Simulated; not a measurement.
## LuTe (Fm-3m): Grüneisen parameters

Does LuTe (Fm-3m) expand much on heating, by its phonons?

Program: an electronic-structure code. Level of theory: DFT PBEsol, scalar-relativistic, plane waves, PAW; PAW set soft_1. Results are calculated unless marked as measured.

## Step 1: Starting point

The structure is cubic, space group Fm-3m (No. 225). Conventional cell: a = 5.950 Å, b = 5.950 Å, c = 5.950 Å, α = 90.00°, β = 90.00°, γ = 90.00°. Nearest to Lu lie 6 Te at 2.97 Å. Nearest to Te lie 6 Lu at 2.97 Å. Farther neighbours and most contacts between anions are not listed.

## Step 2: The dispersion

The cell comes from relaxations at this level that are not shown. Stability and thermal properties need the whole zone. Linear response on a 4×4×4 q mesh gives force constants as far as a supercell of that size would.

The input, input.yaml:

```yaml
crystal:
  lattice:
    - [0.0, 2.9748952335, 2.9748952335]
    - [2.9748952335, 0.0, 2.9748952335]
    - [2.9748952335, 2.9748952335, 0.0]
  atoms:
    - { symbol: Lu, position: [0.0, 0.0, 0.0] }
    - { symbol: Te, position: [0.5, 0.5, 0.5] }
kpoints:
  mp_grid: { grid: [12, 12, 12] }
hamiltonian:
  xc: pbesol
  pseudopotentials: { kind: paw, paw: { folder: soft_1 }, xc_functional: pbe }
scf:
  occupations: { method: methfessel_paxton, width: 0.2 }
output:
  eigenvalues: true
phonons:
  method: dfpt
  qmesh: [4, 4, 4]
  temperatures: { t_max: 1000, t_step: 50 }
  qpath:
    path:
      - [[0.0, 0.0, 0.0], [0.5, 0.0, 0.5], [0.625, 0.25, 0.625]]
      - [[0.375, 0.375, 0.75], [0.0, 0.0, 0.0], [0.5, 0.5, 0.5], [0.5, 0.25, 0.75], [0.5, 0.0, 0.5]]
    npoints: 10
```

Run with:

```console
$ dft run input.yaml --threads 4 --pin off --max-ram 10240MiB --backend cpu --events-out ev --progress --plain --runs-dir out
```

Numbers of over 12 decimals in the logs are rounded to 6 here.

Log:

```text
Engine: dft, aarch64-unknown-linux-gnu
Pseudopotentials: kind: paw
Pseudopotential: Lu, paw, valence charge 25, recommended cutoff 420 eV (normal), soft_1/Lu.paw
Pseudopotential: Te, paw, valence charge 16, recommended cutoff 420 eV (normal), soft_1/Te.paw
Functional definition: PBEsol
  exchange = pbesol_x
  correlation = pbesol_c
Crystal: 2 atoms, lattice volume = 52.656 Å³
Basis set: ecut = 420 eV, 965 PW (Γ), exchange–correlation on 60×60×60 points (8 copies of the dense FFT grid, shifted against one another)
Bands: 25, of which v1, the nominal top of the filled ones, is band 21 counted from 1 (20 counted from 0)
Symmetry: 48 space group operations
k-points: 72 of 1728
Non-local potential: Lu, projectors of the file, l = 0: 3, l = 1: 2, l = 2: 2, l = 3: 3
Non-local potential: Te, projectors of the file, l = 0: 2, l = 1: 2, l = 2: 2, l = 3: 1
PAW form: soft (Blöchl's): semilocal exchange-correlation on the pseudo side does not see the compensation charge
PAW frozen core: Lu, regenerated for the run's functional, and the local potential with it (the file was generated under x = pbe(κ = 0.804, μ = 0.219515), c = pbe(β = 0.066725))
PAW frozen core: Te, regenerated for the run's functional, and the local potential with it (the file was generated under x = pbe(κ = 0.804, μ = 0.219515), c = pbe(β = 0.066725))
PAW one-centre angular grid: Lu, 590 points (default); XC on 64 Gauss nodes
PAW one-centre angular grid: Te, 590 points (default); XC on 64 Gauss nodes
Initial density: superposition of atomic densities (chi_scale 0.1, normalization cell, long waves kept (reshape's long-wave potential 0.00 eV rms))
Initial wavefunctions: pseudopotential atomic-orbital guess
Functional: x = pbesol(κ = 0.804, μ = 0.123457), c = pbesol(β = 0.046)
SCF iter   1: F=—  HF=-21516.927507 eV  |F-HF|=—  |Δ(HF+E_count)|=         —  Δρ=5.81e-2  dr2=2.88e0  ethr=3.10e-3  ⟨swp⟩=7.4  Hψ=19481  notcnv=0
automatic band count: the SCF goes on with 29 bands, as 25 were too few: the levels above may hold too much charge
preconditioner: auto → Kerker (q_TF=auto, 2.617 Å⁻¹)  [metal: Δε(μ)=0.024 eV  Ē_g=11.678 eV  σ=0.200 eV  W_gap=0.10  n_scr=14 (ndim 8)  ℏωp=24.5 eV  f_vac=0.000  D(μ)=1.04/eV (n_scr^D=8)]
SCF iter   2: F=—  HF=-21516.220997 eV  |F-HF|=—  |Δ(HF+E_count)|=   7.07e-1  S|Δr|=    0.00e0  Δρ=2.47e-2  dr2=6.18e-1  ethr=3.10e-3  ⟨swp⟩=4.6  Hψ=5356  notcnv=0  defer=190
SCF iter   3: F=—  HF=-21516.069447 eV  |F-HF|=—  |Δ(HF+E_count)|=   1.52e-1  S|Δr|=    0.00e0  Δρ=1.94e-2  dr2=2.52e-1  ethr=1.51e-3  ⟨swp⟩=3.6  Hψ=4711  notcnv=0  defer=192
SCF iter   4: F=—  HF=-21515.904721 eV  |F-HF|=—  |Δ(HF+E_count)|=   1.65e-1  S|Δr|=    0.00e0  Δρ=4.36e-3  dr2=8.12e-3  ethr=6.14e-4  ⟨swp⟩=3.3  Hψ=5582  notcnv=0  defer=193
SCF iter   5: F=—  HF=-21515.920757 eV  |F-HF|=—  |Δ(HF+E_count)|=   1.60e-2  S|Δr|=    0.00e0  Δρ=2.15e-3  dr2=1.14e-3  ethr=1.98e-5  ⟨swp⟩=2.8  Hψ=4790  notcnv=0  defer=194
SCF iter   6: F=—  HF=-21515.919909 eV  |F-HF|=—  |Δ(HF+E_count)|=   8.48e-4  S|Δr|=    0.00e0  Δρ=3.69e-4  dr2=6.57e-5  ethr=2.79e-6  ⟨swp⟩=2.3  Hψ=3424  notcnv=0  defer=194
SCF iter   7: F=—  HF=-21515.919978 eV  |F-HF|=—  |Δ(HF+E_count)|=   6.91e-5  S|Δr|=    0.00e0  Δρ=1.17e-4  dr2=8.06e-6  ethr=1.60e-7  ⟨swp⟩=2.8  Hψ=3601  notcnv=0  defer=194
SCF iter   8: F=—  HF=-21515.919978 eV  |F-HF|=—  |Δ(HF+E_count)|=   4.03e-7  S|Δr|=    0.00e0  Δρ=3.17e-5  dr2=8.56e-7  ethr=1.97e-8  ⟨swp⟩=2.5  Hψ=3447  notcnv=0  defer=194
SCF iter   9: F=—  HF=-21515.919978 eV  |F-HF|=—  |Δ(HF+E_count)|=   4.58e-7  S|Δr|=    0.00e0  Δρ=8.11e-6  dr2=3.94e-8  ethr=2.09e-9  ⟨swp⟩=2.3  Hψ=3547  notcnv=0  defer=194
SCF iter  10: F=—  HF=-21515.919978 eV  |F-HF|=—  |Δ(HF+E_count)|=   5.12e-9  S|Δr|=    0.00e0  Δρ=1.72e-6  dr2=1.86e-9  ethr=9.62e-11  ⟨swp⟩=2.5  Hψ=3603  notcnv=0  defer=194
SCF iter  11: F=—  HF=-21515.919978 eV  |F-HF|=—  |Δ(HF+E_count)|=  2.04e-10  S|Δr|=    0.00e0  Δρ=3.37e-7  dr2=5.29e-11  ethr=4.53e-12  ⟨swp⟩=2.6  Hψ=3459  notcnv=0  defer=194
SCF iter  12: F=—  HF=-21515.919978 eV  |F-HF|=—  |Δ(HF+E_count)|=  1.82e-11  S|Δr|=    0.00e0  Δρ=1.81e-7  dr2=1.28e-11  ethr=1.00e-12  ⟨swp⟩=18.5  Hψ=19591  notcnv=0
SCF iter  13: F=-21515.919978 eV  HF=-21515.919978 eV  |F-HF|=0.00e0  |Δ(HF+E_count)|=  1.46e-11  S|Δr|=    0.00e0  Δρ=3.53e-8  dr2=5.06e-13  ethr=1.00e-12  ⟨swp⟩=8.2  Hψ=11989  notcnv=0
SCF 1 converged in 13 iterations: F = -21515.919978 eV  dr2 = 5.06e-13
  greatest PAW one-centre occupation: 0.998 electrons in one spin orbital (limit 2), on the Te atom at site 1 (counted from 0), in its partial waves of l = 2
phonons: the bands overlap, so this run is a metal and interpolates without the dipole-dipole term. If the crystal is really an insulator or semiconductor, its LO-TO splitting is missing
NSCF: frozen V_eff on 72 k-points
WARN: eigensolver did not converge (k=41): 1 band(s) unlocked after 20 sweeps at ethr=1.07e-12 eV (storage-precision floor; scheduled 1.00e-12 eV) (lowest unlocked band 28, counted from 0; max residual 3.81e-6 eV among the unlocked bands, 3.81e-6 eV over every band; other slots of this pass that fall short are told together in one closing line; warning suppressed until the next SCF loop or pass starts)
NSCF: frozen V_eff on 163 k-points
DFPT response loops at q = (0, 0, 0) (fractional): preconditioner auto → Kerker (q_TF=auto, 2.617 Å⁻¹) (partly filled bands, converged f_vac=0.000); β = 1.00, the filter's whole step (`scf.mixing.beta` (0.50) is not read by the response loops under this deck's `scf.mixing.preconditioner`; to damp them name `kerker` or `kerker_dos`, under which they read `scf.mixing.beta`, and type it under 1.00, their step now; both keys bind the ground state too); Broyden in place of MSR1
NSCF: frozen V_eff on 1872 k-points
DFPT response loops at q = (0, 0, 0.25) (fractional): mixed as the last ones told, above
NSCF: frozen V_eff on 952 k-points
DFPT response loops at q = (0, 0, -0.5) (fractional): mixed as the last ones told, above
NSCF: frozen V_eff on 1020 k-points
DFPT response loops at q = (0, 0.25, 0.25) (fractional): mixed as the last ones told, above
NSCF: frozen V_eff on 3456 k-points
DFPT response loops at q = (0, 0.25, -0.5) (fractional): mixed as the last ones told, above
NSCF: frozen V_eff on 1872 k-points
DFPT response loops at q = (0, 0.25, -0.25) (fractional): mixed as the last ones told, above
NSCF: frozen V_eff on 560 k-points
DFPT response loops at q = (0, -0.5, -0.5) (fractional): mixed as the last ones told, above
NSCF: frozen V_eff on 1020 k-points
DFPT response loops at q = (0.25, -0.5, -0.25) (fractional): mixed as the last ones told, above
SCF converged after 13 iterations
Stability not checked: this state was not tested for a lower state beside it, because cold or Methfessel-Paxton smearing, or corrected tetrahedra, fill the levels in a way that the test cannot read (fill_not_monotonic; see scf.lower_state_search)
Free energy (F): -21515.919978 eV
Harris-Foulkes:  -21515.919978 eV  (|F-HF|=0.00e0)
Internal energy: -21515.923378 eV  (E = F + TS)
E sigma→0 (E₀):  -21515.920828 eV
Entropy (-TS):   0.003400 eV (1.700 meV/atom)
Fermi energy:    15.008555 eV
--- Per-component energies (eV) ---
  E_band       = -192.032665
  E_kinetic    = 595.557448
  E_local      = -8337.505535  (includes V_loc(G=0)·N_el)
  E_nonlocal   = 755.416822
  E_hartree    = 3638.839610
  E_xc         = -329.360164
  E_vxc        = -356.212614  (∫ρ·V_xc dr)
  E_paw        = -11897.592411  (= ΣΔE_a)
  E_vpaw       = -126.968116  (= ΣTr[D̂ρ^β])
  E_aug_tail   = 0.000072  (compensation charges beyond the density's cutoff)
  E_ewald      = -5942.845918
  E_core_change = 1.566696  (= ΣΔE_core)
  E_smearing   = 0.003400  (= −TS)
  E_closure    = -0.000000  (closes the sum)
  Σ components = -21515.919978   (vs F -21515.919978, Δ=0.00e0)
--- Band table (eV; the first three rows and the last of 72) ---
  k-point 0: bands = [... 17 lower, 12.8455, 12.8455, 12.8455, 14.7218, 14.7218, 14.7218, 15.4640, 15.4640, ... 4 higher]
  k-point 1: bands = [... 17 lower, 12.1778, 12.5414, 12.5414, 14.8648, 14.8648, 14.8747, 15.8438, 15.8438, ... 4 higher]
  k-point 2: bands = [... 17 lower, 11.0056, 11.9645, 11.9645, 14.9868, 15.1759, 15.1759, 16.7512, 16.7512, ... 4 higher]
  k-point 71: bands = [... 17 lower, 9.8792, 9.8792, 9.9263, 15.8872, 15.9304, 15.9304, 18.0309, 18.1494, ... 4 higher]
--- Phonons (Γ-DFPT): 2 representative perturbations + reference (Σ response iterations 6) ---
  ASR residual: 1.054e-4 → 0.000e0 eV/Å²; symmetrization residual: 1.796e-5 eV/Å²
  ASR residual per site (eV/Å²): 1.05e-4 3.43e-5
  Γ frequencies (cm⁻¹): 0.00 0.00 0.00 152.56 152.56 152.56
--- Phonons (arbitrary-q DFPT): 8 irreducible q on the 4×4×4 mesh ---
  q = [0.0000, 0.0000, 0.0000] (star 1, of the zone-centre solve; hermiticity 5.69e-6, symmetrization 6.89e-12): -0.00 -0.00 0.00 152.56 152.56 152.56
  q = [0.0000, 0.0000, 0.2500] (star 8, 2 solved perturbations on 936 of 1728 k-point pairs; hermiticity 1.40e-6, symmetrization 4.27e-12): 56.46 56.46 62.24 144.18 144.18 146.27
  q = [0.0000, 0.0000, -0.5000] (star 4, 2 solved perturbations on 476 of 1728 k-point pairs; hermiticity 1.79e-13, symmetrization 1.98e-12): 59.45 87.32 87.32 128.85 128.85 140.37
  q = [0.0000, 0.2500, 0.2500] (star 6, 4 solved perturbations in 1608 linear systems a pass and spin channel, the states on 510 of 1728 k-point pairs; hermiticity 1.30e-6, symmetrization 1.19e-12): 23.12 23.12 80.82 133.61 153.87 153.87
  q = [0.0000, 0.2500, -0.5000] (star 24, 4 solved perturbations in 5328 linear systems a pass and spin channel, the states on 1728 of 1728 k-point pairs; hermiticity 3.37e-6, symmetrization 1.96e-12): 19.29 55.75 57.28 146.08 146.28 148.73
  q = [0.0000, 0.2500, -0.2500] (star 12, 4 solved perturbations in 2892 linear systems a pass and spin channel, the states on 936 of 1728 k-point pairs; hermiticity 3.12e-6, symmetrization 4.58e-12): 24.83 67.37 82.95 128.31 136.44 152.33
  q = [0.0000, -0.5000, -0.5000] (star 3, 4 solved perturbations in 886 linear systems a pass and spin channel, the states on 280 of 1728 k-point pairs; hermiticity 2.02e-6, symmetrization 3.42e-12): -36.97 6.28 6.28 153.69 153.69 157.62
  q = [0.2500, -0.5000, -0.2500] (star 6, 4 solved perturbations in 1544 linear systems a pass and spin channel, the states on 510 of 1728 k-point pairs; hermiticity 1.59e-6, symmetrization 1.53e-12): -15.45 -15.45 70.76 131.60 154.70 154.70
  sum rule: each row above includes the acoustic sum rule's correction from the zone centre's row sums; it moved no ω² by more than (0.40 cm⁻¹)²
  mesh force constants: q→R imaginary residual 6.56e-18; ASR residual 1.054e-4 → 0.000e0 eV/Å²; symmetrization residual 5.329e-15 eV/Å²
  interpolated dispersion: 62 rows × 6 modes
  density of states and harmonic sums: on the 20×20×20 q-mesh, interpolated from the force constants of a 4×4×4 supercell (no non-analytic term)
  largest difference from the sums on the solved wave vectors: F 1.53e-2 eV, S 1.75e-5 and C_V 1.23e-6 eV/K
  zero-point energy: 0.035742 eV/cell   skipped modes (ω ≤ 0): 72, of them read as no rigid motion or as one in doubt: 69 (2.666e-1 modes/cell left out, lowest -38.59 cm⁻¹)   left out of the sums: 4.45e-2 of the cell's modes: C_V's classical limit lies that fraction below 3 k_B per atom; for a crystal, a wire or a layer, F and S can be off by more, and a phonons.interpolated_qmesh denser along its periods is the remedy for the sampling
```

Elapsed: 8.1 min, on 4 threads of Arm Neoverse V2, shared host; peak memory 5.7 GiB; 31 min of CPU time.

Numbers from this step:

| Property | Result |
| --- | --- |
| volume per atom | 26.33 Å³ |
| gap on the k-mesh | 0 eV |
| sum-rule residual before enforcement | 1.05e-4 eV/Å² |
| lowest frequency on the path | -38.76 cm⁻¹ |
| point group | m-3m |
| highest frequency on the path or at a solved wavevector | 157.6 cm⁻¹ |
| highest optical mode at the zone centre (no LO-TO term) | 152.6 cm⁻¹ |
| lowest optical zone-centre mode | 152.6 cm⁻¹ |
| lowest mode on the q mesh (acoustic modes at Γ apart) | -36.97 cm⁻¹ |

Frequencies (cm⁻¹) solved at each irreducible wavevector; negative means imaginary. Frequencies by wavevector, by row:

| q in reciprocal lattice units | star | mode 1 | mode 2 | mode 3 | mode 4 | mode 5 | mode 6 |
| --- | --- | --- | --- | --- | --- | --- | --- |
| 0 0 0 | 1 | 0 | 0 | 0 | 152.6 | 152.6 | 152.6 |
| 0 0 0.25 | 8 | 56.5 | 56.5 | 62.2 | 144.2 | 144.2 | 146.3 |
| 0 0 -0.5 | 4 | 59.5 | 87.3 | 87.3 | 128.8 | 128.8 | 140.4 |
| 0 0.25 0.25 | 6 | 23.1 | 23.1 | 80.8 | 133.6 | 153.9 | 153.9 |
| 0 0.25 -0.5 | 24 | 19.3 | 55.8 | 57.3 | 146.1 | 146.3 | 148.7 |
| 0 0.25 -0.25 | 12 | 24.8 | 67.4 | 83 | 128.3 | 136.4 | 152.3 |
| 0 -0.5 -0.5 | 3 | -37 | 6.3 | 6.3 | 153.7 | 153.7 | 157.6 |
| 0.25 -0.5 -0.25 | 6 | -15.4 | -15.4 | 70.8 | 131.6 | 154.7 | 154.7 |

Symmetry leaves 8 wavevectors to solve. The lowest mode among them, the acoustic zeros apart, lies at q = (0, -0.5, -0.5) and is imaginary, 37.0i cm⁻¹, so the energy falls along it.

## Step 3: Relaxing at another volume, volume ratio 0.97

The volume is scaled by 0.97 and held; symmetry leaves nothing to relax, so this is a single point. The modes can then be followed against volume.

input.yaml, the sections that differ from step 2:

```yaml
crystal:
  lattice:
    - [0.0, 2.944843732, 2.944843732]
    - [2.944843732, 0.0, 2.944843732]
    - [2.944843732, 2.944843732, 0.0]
  atoms:
    - { symbol: Lu, position: [0.0, 0.0, 0.0] }
    - { symbol: Te, position: [0.5, 0.5, 0.5] }
output:
  forces: true
  stress: true
  eigenvalues: true
# kpoints, hamiltonian, scf: as in step 2
# phonons: removed
```

Log:

```text
[...]
Crystal: 2 atoms, lattice volume = 51.076 Å³
Basis set: ecut = 420 eV, 965 PW (Γ), exchange–correlation on 60×60×60 points (8 copies of the dense FFT grid, shifted against one another)
Bands: 25, of which v1, the nominal top of the filled ones, is band 21 counted from 1 (20 counted from 0)
Symmetry: 48 space group operations
[...]
k-points: 72 of 1728
[...]
k-point 0: bands = [... 17 lower, 13.4132, 13.4132, 13.4132, 15.1941, 15.1941, 15.1941, 15.9787, 15.9787, ... 4 higher]
  k-point 1: bands = [... 17 lower, 12.7230, 13.0829, 13.0829, 15.3445, 15.3445, 15.3718, 16.3850, 16.3850, ... 4 higher]
  k-point 2: bands = [... 17 lower, 11.5188, 12.4704, 12.4704, 15.5058, 15.6662, 15.6662, 17.3392, 17.3392, ... 4 higher]
  k-point 71: bands = [... 17 lower, 10.3298, 10.3298, 10.3871, 16.4613, 16.4613, 16.4857, 18.6369, 18.8065, ... 4 higher]
[key lines of the parts left out:]
SCF converged after 9 iterations
Free energy (F): -21515.908571 eV
Fermi energy:    15.512111 eV
P = ⅓ Tr σ = 2.3793 GPa (23.793 kbar)
```

The job ended after 2 s (4 threads; peak memory 0.43 GiB).

This step gave:

- pressure: 2.379 GPa
- volume per atom: 25.54 Å³

The run ends at a pressure of 2.38 GPa.

## Step 4: Phonons at the other volume, volume ratio 0.97

The phonons are repeated at this volume on the same k and q meshes.

input.yaml: that of step 3 with these lines changed.

```diff
@@ -16,4 +16,11 @@
 output:
-  forces: true
-  stress: true
   eigenvalues: true
+phonons:
+  method: dfpt
+  qmesh: [4, 4, 4]
+  temperatures: { t_max: 1000, t_step: 50 }
+  qpath:
+    path:
+      - [[0.0, 0.0, 0.0], [0.5, 0.0, 0.5], [0.625, 0.25, 0.625]]
+      - [[0.375, 0.375, 0.75], [0.0, 0.0, 0.0], [0.5, 0.5, 0.5], [0.5, 0.25, 0.75], [0.5, 0.0, 0.5]]
+    npoints: 10
```

Log:

```text
[...]
Crystal: 2 atoms, lattice volume = 51.076 Å³
Basis set: ecut = 420 eV, 965 PW (Γ), exchange–correlation on 60×60×60 points (8 copies of the dense FFT grid, shifted against one another)
Bands: 25, of which v1, the nominal top of the filled ones, is band 21 counted from 1 (20 counted from 0)
Symmetry: 48 space group operations
k-points: 72 of 1728
[...]
SCF iter   1: F=—  HF=-21516.915450 eV  |F-HF|=—  |Δ(HF+E_count)|=         —  Δρ=5.88e-2  dr2=2.87e0  ethr=3.10e-3  ⟨swp⟩=7.3  Hψ=19672  notcnv=0
[...]
SCF iter  12: F=-21515.908571 eV  HF=-21515.908571 eV  |F-HF|=3.64e-12  |Δ(HF+E_count)|=  1.46e-11  S|Δr|=    0.00e0  Δρ=7.17e-8  dr2=1.36e-12  ethr=1.00e-12  ⟨swp⟩=18.4  Hψ=19138  notcnv=0
SCF 1 converged in 12 iterations: F = -21515.908571 eV  dr2 = 1.36e-12
[...]
NSCF: frozen V_eff on 72 k-points
[...]
SCF converged after 12 iterations
[...]
Free energy (F): -21515.908571 eV
[...]
Internal energy: -21515.912344 eV  (E = F + TS)
E sigma→0 (E₀):  -21515.909514 eV
Entropy (-TS):   0.003773 eV (1.887 meV/atom)
Fermi energy:    15.512170 eV
[...]
--- Band table (eV; the first three rows and the last of 72) ---
  k-point 0: bands = [... 17 lower, 13.4133, 13.4133, 13.4133, 15.1941, 15.1941, 15.1941, 15.9788, 15.9788, ... 4 higher]
  k-point 1: bands = [... 17 lower, 12.7230, 13.0829, 13.0829, 15.3446, 15.3446, 15.3719, 16.3851, 16.3851, ... 4 higher]
  k-point 2: bands = [... 17 lower, 11.5189, 12.4704, 12.4704, 15.5058, 15.6663, 15.6663, 17.3393, 17.3393, ... 4 higher]
  k-point 71: bands = [... 17 lower, 10.3298, 10.3298, 10.3872, 16.4613, 16.4613, 16.4858, 18.6370, 18.8066, ... 4 higher]
[...]
ASR residual: 1.524e-4 → 0.000e0 eV/Å²; symmetrization residual: 1.731e-5 eV/Å²
  ASR residual per site (eV/Å²): 1.52e-4 1.91e-5
  Γ frequencies (cm⁻¹): 0.00 0.00 0.00 162.03 162.03 162.03
--- Phonons (arbitrary-q DFPT): 8 irreducible q on the 4×4×4 mesh ---
[...]
interpolated dispersion: 62 rows × 6 modes
[...]
```

The job ended after 8.5 min (4 threads; peak memory 5.6 GiB; 33 min of CPU time).

This step gave:

- sum-rule residual before enforcement: 1.52e-4 eV/Å²
- lowest frequency on the path: -41.06 cm⁻¹
- highest frequency on the path or at a solved wavevector: 168.3 cm⁻¹
- highest optical mode at the zone centre (no LO-TO term): 162.0 cm⁻¹
- lowest optical zone-centre mode: 162.0 cm⁻¹
- lowest mode on the q mesh (acoustic modes at Γ apart): -39.04 cm⁻¹

Frequencies (cm⁻¹) solved at each irreducible wavevector; negative means imaginary. Frequencies by wavevector, by row:

| q in reciprocal lattice units | star | mode 1 | mode 2 | mode 3 | mode 4 | mode 5 | mode 6 |
| --- | --- | --- | --- | --- | --- | --- | --- |
| 0 0 0 | 1 | 0 | 0 | 0 | 162 | 162 | 162 |
| 0 0 0.25 | 8 | 60.2 | 60.2 | 66.1 | 152.7 | 152.7 | 154.9 |
| 0 0 -0.5 | 4 | 67.7 | 93.1 | 93.1 | 135.7 | 135.7 | 147.2 |
| 0 0.25 0.25 | 6 | 22.9 | 22.9 | 87.8 | 140.6 | 163.8 | 163.8 |
| 0 0.25 -0.5 | 24 | 24.6 | 59 | 60.8 | 155.1 | 155.3 | 157.8 |
| 0 0.25 -0.25 | 12 | 23.9 | 74.7 | 89 | 135.1 | 143.3 | 162.6 |
| 0 -0.5 -0.5 | 3 | -39 | 4 | 4 | 163.8 | 163.8 | 168.3 |
| 0.25 -0.5 -0.25 | 6 | -18.5 | -18.5 | 77.7 | 138.5 | 165.2 | 165.2 |

The highest optical mode at the zone centre (no LO-TO term) is 162.0 cm⁻¹, +9.5 cm⁻¹ against the base run.

(Part 1 of 2 ends here.)

[Logs are printed without paths, hosts, clocks, repeated set-up lines and the standing remarks that a program may print on its own settings, such as how far it seeks lower states.]

[Hosts, paths, dates, database ids (printed as entryN), source tags and the programs' standing remarks are cut or masked in the printed files.]
